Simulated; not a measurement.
# N_Cl (−2) in a 64-atom cell of KCl (Fm-3m), part 2 of 2

How does the lattice of KCl (Fm-3m) respond to N_Cl at charge −2, and which states lie at the filling edge? The model is a cell of 64 host atoms with 1 Cl taken out and 1 N put in.

Plane-wave PAW DFT, PBE; relaxation and single points of a defect supercell at fixed charge in a uniform background.

So far: The structure; Geometry, PBE.

### 3. Single point

Level of this step: plane-wave PAW DFT, PBE; single point of a charged defect supercell on the structure relaxed with PBE; PAW set soft_1.

This run also reports how far each state near the gap is spread.

Contents of qm2.point/input.yaml:

```yaml
crystal:
  checkpoint: "../qm2.relax_smeared.run"
  host: checkpoint
total_charge: -2
basis:
  ecutwfc: 420
  xc_grid: 2
hamiltonian:
  xc: pbe
  pseudopotentials: { kind: paw, paw: { folder: soft_1 } }
kpoints:
  mp_grid: { grid: [1, 1, 1] }
scf:
  occupations: { method: fermi_dirac, width: 0.01 }
  max_iter: 60
output:
  forces: true
  eigenvalues: true
  charged_corrections:
    epsilon: 2.28
    static_epsilon: 5.57
    defect_position: [0.25, 0.5, 0.5]
  eigenstates: { localisation: true }
  populations: true
  band_densities: [{ bands: [v1, v1] }, { bands: [c1, c1] }]
  write_density: true
  write_potential: true
  volumetric_format: npy
  elf: true
checkpoint:
  read: "../qm2.relax_smeared.run"
  write: "../qm2.point.run"
  compress: false
  write_wavefunctions: false
  write_every: 100000
```

Run with:

```
$ dft run input.yaml --threads 4 --pin off --max-ram 7536MiB --backend cpu --events-out ev --progress --plain --runs-dir out
```

Numbers of over 12 decimals in the logs are rounded to 6 here.

The program printed:

```text
[...]
crystal.checkpoint: the structure is that of <dir>, a `relax` run, at its step 7: its result, under pbe at a charge of -2 e; 64 atoms read, 0 with a starting moment; crystal.structure_sha256 for this input is
[...]
Crystal: 64 atoms, lattice volume = 2076.157 Å³
Basis set: ecut = 420 eV, 40651 PW (Γ), exchange–correlation on 180×180×180 points (8 copies of the dense FFT grid, shifted against one another)
Bands: 320, of which v1, the nominal top of the filled ones, is band 256 counted from 1 (255 counted from 0)
Symmetry: 1 space group operations
[...]
k-points: 1
[...]
Stability of the state it starts from, as read at its close in the unpolarized treatment: not read negative (Ritz values of 1 − χ₀K, real part plus size of imaginary part, from 0.98 to 1.4, by its mixing steps under no symmetry)
[...]
SCF iter   1: F=—  HF=-83167.216968 eV  |F-HF|=—  |Δ(HF+E_count)|=         —  Δρ=4.27e-7  dr2=1.15e-8  ethr=7.08e-12  ⟨swp⟩=5.0  Hψ=788  notcnv=0
[...]
SCF iter   2: F=-83167.216968 eV  HF=-83167.216968 eV  |F-HF|=1.76e-9  |Δ(HF+E_count)|=   1.88e-9  Δρ=2.62e-7  dr2=2.21e-9  ethr=2.24e-12  ⟨swp⟩=8.0  Hψ=1654  notcnv=0
SCF 1 converged in 2 iterations: F = -83167.216968 eV  dr2 = 2.21e-9
[...]
SCF converged after 2 iterations
Free energy (F): -83167.216968 eV
[...]
Internal energy: -83167.212859 eV  (E = F + TS)
E sigma→0 (E₀):  -83167.214913 eV
Entropy (-TS):   -0.004109 eV (-0.064 meV/atom)
Fermi energy:    5.457406 eV
[...]
--- Forces (eV/Å), atoms counted from 1 ---
  atom   1  K      0.00000165     0.00005522    -0.00024737
  atom   2  K     -0.00004634    -0.00034126     0.00004124
  [... 9 atoms left out ...]
  atom  12  K      0.00009767    -0.00010648     0.00000477
  [... 3 atoms left out ...]
  atom  16  Cl     0.00020795     0.00076207    -0.00016531
  [... 2 atoms left out ...]
  atom  19  K      0.00003960    -0.00003635    -0.00021537
  [... 5 atoms left out ...]
  atom  25  K      0.00013730    -0.00000604    -0.00002668
  [... 1 atom left out ...]
  atom  27  K      0.00013353    -0.00000843    -0.00053223
  atom  28  K      0.00011473     0.00009933    -0.00012392
  atom  29  Cl     0.00031034     0.00006915    -0.00042029
  [... 1 atom left out ...]
  atom  31  N     -0.00009011     0.00013649     0.00005443
  atom  32  Cl     0.00018124    -0.00083161    -0.00030067
  [... 24 atoms left out ...]
  atom  57  K     -0.00014648    -0.00005427    -0.00004859
  [... 7 atoms left out ...]
  max |Σ_I F_I| component: 1.35e-5 eV/Å
--- Charged-cell corrections in eV (Makov–Payne, q = -2.000 e, ε = 2.280 of the electrons, 5.570 with the ions) ---
[...]
E_corr1          = +2.809302  (monopole, q²α_M/2εL)
  F Makov-Payne    = n/a  (the rows are of the electrons' constant alone; dft place-levels tells what screens the charge)
[...]
--- Band table (eV) ---
[...]
--- Löwdin populations: 64 sites ---
  site symbol       q [e]
     0      K      8.2324
     1      K      8.2315
  [... 9 atoms left out ...]
    11      K      8.2906
  [... 3 atoms left out ...]
    15     Cl      7.7248
  [... 2 atoms left out ...]
    18      K      8.2906
  [... 5 atoms left out ...]
    24      K      8.2905
  [... 1 atom left out ...]
    26      K      8.2906
    27      K      8.2906
    28     Cl      7.7248
  [... 1 atom left out ...]
    30      N      6.5592
    31     Cl      7.7248
  [... 24 atoms left out ...]
    56      K      8.2906
  [... 7 atoms left out ...]
  spilling = 0.004216 (of n_electrons = 512.000000)
--- Band densities, each state counted as filled ---
  window                                       electrons  max residual (eV)  cut levels
  bands: [v1, v1]                               2.000000             1.9e-9           1
  bands: [c1, c1]                               2.000000             1.0e-7           0
```

Elapsed: 14 s, on 4 threads of Arm Neoverse V2, shared host; peak memory 2.1 GiB.

States next to the filling edge at the first k-point, on the run's own zero (eigenstates.tsv). The participation number counts the atoms that a state is spread over, of 64; bands count from 0.

```tsv
spin	band	energy (eV)	occupation	participation	largest share on	share
both	250	0.575	2.00	2.9	Cl23	0.58
both	251	0.576	2.00	2.9	Cl63	0.58
both	252	0.576	2.00	2.8	Cl15	0.58
both	253	5.407	1.99	1.9	N31	0.73
both	254	5.407	1.99	1.9	N31	0.73
both	255	5.407	1.99	1.8	N31	0.73
both	256	5.497	0.04	62.2	K1	0.02
both	257	6.921	0.00	37.9	K18	0.06
both	258	6.921	0.00	34.7	K2	0.08
both	259	6.921	0.00	36.2	K10	0.06
both	260	6.948	0.00	37.8	Cl47	0.06
```

Under PBE at the zone centre alone, the highest filled state is spread over 2 of 64 atoms, and the lowest empty one, 0.09 eV above it, is spread over 62 of 64 atoms.

Löwdin populations of the atoms near the centre, and their excess over far atoms of the same element, which can also hold differences between inequivalent host sites (the log counts sites from 0):

```tsv
atom	distance from the centre (Å)	electrons	excess
N31	0.00	6.559	-
K27	2.71	8.291	0.058
K25	2.71	8.291	0.058
K12	2.71	8.291	0.058
K28	2.71	8.291	0.058
K57	2.71	8.291	0.058
K19	2.71	8.291	0.058
Cl29	4.63	7.725	-0.001
```

Smooth density of the highest filled band in the ac plane at fractional y = 0.500, through the centre, with atoms of K and Cl and N within 0.45 Å of it.

Ten steps, logarithmic in the rise over the least value, from '0' (0.00 Å⁻³) to '9' (0.62 Å⁻³), each cell a mean:
```
000000000000000000000000000000000000
000000000000000000000000000000000000
000000000000000000000000000000000000
000000000000000000000000000000000000
000000000000000000000000000000000000
000000001110000000000000000000000000
000000011110000000000000000000000000
000000001210000000000000000000000000
000001111111110000000000000000000000
000012334443221000000000000000000000
010013467875421010000000000000000000
112013589997420121110000000000000001
112013579986420121110000000000000001
000013456664321000000000000000000000
000012233332211000000000000000000000
000000000000000000000000000000000000
000000012210000000000000000000000000
000000001110000000000000000000000000
000000001110000000000000000000000000
000000000000000000000000000000000000
000000000000000000000000000000000000
000000000000000000000000000000000000
000000000000000000000000000000000000
000000000000000000000000000000000000
```
Columns run along a (12.8 Å), rows up along c (12.8 Å). Atoms in or near the plane, at fractional coordinates: K at (0.00, 0.00), K at (0.25, 0.29), Cl at (0.99, 0.24), Cl at (0.25, 0.00), K at (0.04, 0.50), K at (0.25, 0.71), Cl at (0.99, 0.76), N at (0.25, 0.50), K at (0.50, 0.00), K at (0.75, 0.25), Cl at (0.51, 0.24), Cl at (0.75, 0.00), K at (0.46, 0.50), K at (0.75, 0.75) and more.

Smooth density of the lowest empty band in the ac plane at fractional y = 0.500, through the centre, with atoms of K and Cl and N within 0.45 Å of it.

Ten steps, logarithmic in the rise over the least value, from '0' (0.02 × 1e-3 Å⁻³) to '9' (3.86 × 1e-3 Å⁻³), each cell a mean:
```
974564279985256468974665389996366558
445666435643566644446776435653577654
556776655456677665556777665556777765
235667766666776542334677766667776533
873466665456665348885356645645664378
985356537864665279998245369984452599
873466458973565258986255368874553479
434566436753566533443566644445666434
556666531224666665556677665566776665
556665420013566655666776643345667766
554343135651243345446665347763466654
987500169985012689835664389996256646
886411158974021578735664279985256644
444454313421355444456766435543566665
666666531024566666666776655456677766
445666523424666654445667665556776654
643566447863566436763466546654665356
985356459973565279997245379985453589
985366644545665279997245458874553589
753567665566766436763466654456665357
345677666666776654345677766667777654
456776543335667665456777654345677765
654665347763466546645676358873467645
985454389996255369984564489997256469
```
Columns run along a (12.8 Å), rows up along c (12.8 Å). Atoms in or near the plane, at fractional coordinates: K at (0.00, 0.00), K at (0.25, 0.29), Cl at (0.99, 0.24), Cl at (0.25, 0.00), K at (0.04, 0.50), K at (0.25, 0.71), Cl at (0.99, 0.76), N at (0.25, 0.50), K at (0.50, 0.00), K at (0.75, 0.25), Cl at (0.51, 0.24), Cl at (0.75, 0.00), K at (0.46, 0.50), K at (0.75, 0.75) and more.

Electrostatic potential energy in the ac plane at fractional y = 0.500, through the centre, with atoms of K and Cl and N within 0.45 Å of it. With pseudopotentials it is smooth inside the atoms' cores, unlike the true potential.

Ten even steps from '0' (-41 eV) to '9' (8 eV), each cell a mean:
```
015899841126999730026899841126999841
668999987689999876678999987679999986
999999999999999999999999999999999999
999999999999999999899999998899999999
358999998889999974247999875457999853
016999863347999840004899730015899720
138999730005899962126999730015899841
789999841026899998789999875568999987
999999987789999999999999999999999999
888999999999999988999999999999999999
534799997789998634689999974458999997
000389961038996100268999830015999985
101489983159997200379999841126999985
766899999999999766789999987679999998
999999999999999999999999999999999999
999999875468999999999999988889999999
579999730015899986568999863247899975
027999730015899851014899720004899720
027999876568999951014899741026899720
579999999999999986568999987678999975
999999999999999999999999999999999999
889999999999999998889999999999999998
347899974458999864358999974458999874
004899830015998620015899830015999730
```
Columns run along a (12.8 Å; values clipped at the 3rd and 97th percentile), rows up along c (12.8 Å). Atoms in or near the plane, at fractional coordinates: K at (0.00, 0.00), K at (0.25, 0.29), Cl at (0.99, 0.24), Cl at (0.25, 0.00), K at (0.04, 0.50), K at (0.25, 0.71), Cl at (0.99, 0.76), N at (0.25, 0.50), K at (0.50, 0.00), K at (0.75, 0.25), Cl at (0.51, 0.24), Cl at (0.75, 0.00), K at (0.46, 0.50), K at (0.75, 0.75) and more.

From the caveats of place-levels on the PBE run of this state at the zone centre alone, each cut to its opening words:

- charge −2: how wide its charge is, is not read beside other atoms or cores, and a band state would take no correction
- charge −2: its only k-point is the zone centre, where a defect's energies can be off by tenths of an eV or more

### 4. Outcome

| Property | Result |
| --- | --- |
| charge | −2 |
| total moment | none, the run has no spin polarisation |
| energy gained in the first finished relaxation of this state as set up | 1.56 eV, from the randomly displaced start |
| largest displacement from the ideal sites | 0.48 Å |
| neighbours of N31 | K 2.71, K 2.71, K 2.71, K 2.71, K 2.71, K 2.71 Å |
| move of N31 off its site | 0.00 Å |
| highest filled state at the first k-point | spread over 2 of 64 atoms |
| lowest empty state at the first k-point | 0.09 eV above it, spread over 62 of 64 atoms |

What this shows: At charge −2 the cell relaxes by 1.56 eV from its start (a figure that depends in part on that start) in its first finished relaxation; after the last one (PBE) atoms stand up to 0.48 Å from the ideal sites; at the first k-point the highest filled state is spread over 2 of 64 atoms and the lowest empty one lies 0.09 eV above it. place-levels (PBE) holds charge −2 at 0 μB. The energy fell by 1.563 eV from the randomly displaced start; against the sites as typed, K19 ends farthest off, by 0.48 Å, once the mean shift is taken out. What this leaves open: sampling at the zone centre alone can move energies of charged and open-shell states by tenths of an eV or more in cells of this size; PBE makes the gap too small and tends to spread out bound carriers.

[Logs are printed without paths, hosts, clocks, repeated set-up lines and the standing remarks that a program may print on its own settings, such as how far it seeks lower states.]

[Hosts, paths, dates, database ids (printed as entryN), source tags and the programs' standing remarks are cut or masked in the printed files.]

[A defect's name tells the site on which it was built; relaxed atoms can leave that site.]

[For some hosts the program warned that the k-mesh of the response run may be too coarse for force constants and the static dielectric constant; such warnings are not shown here.]
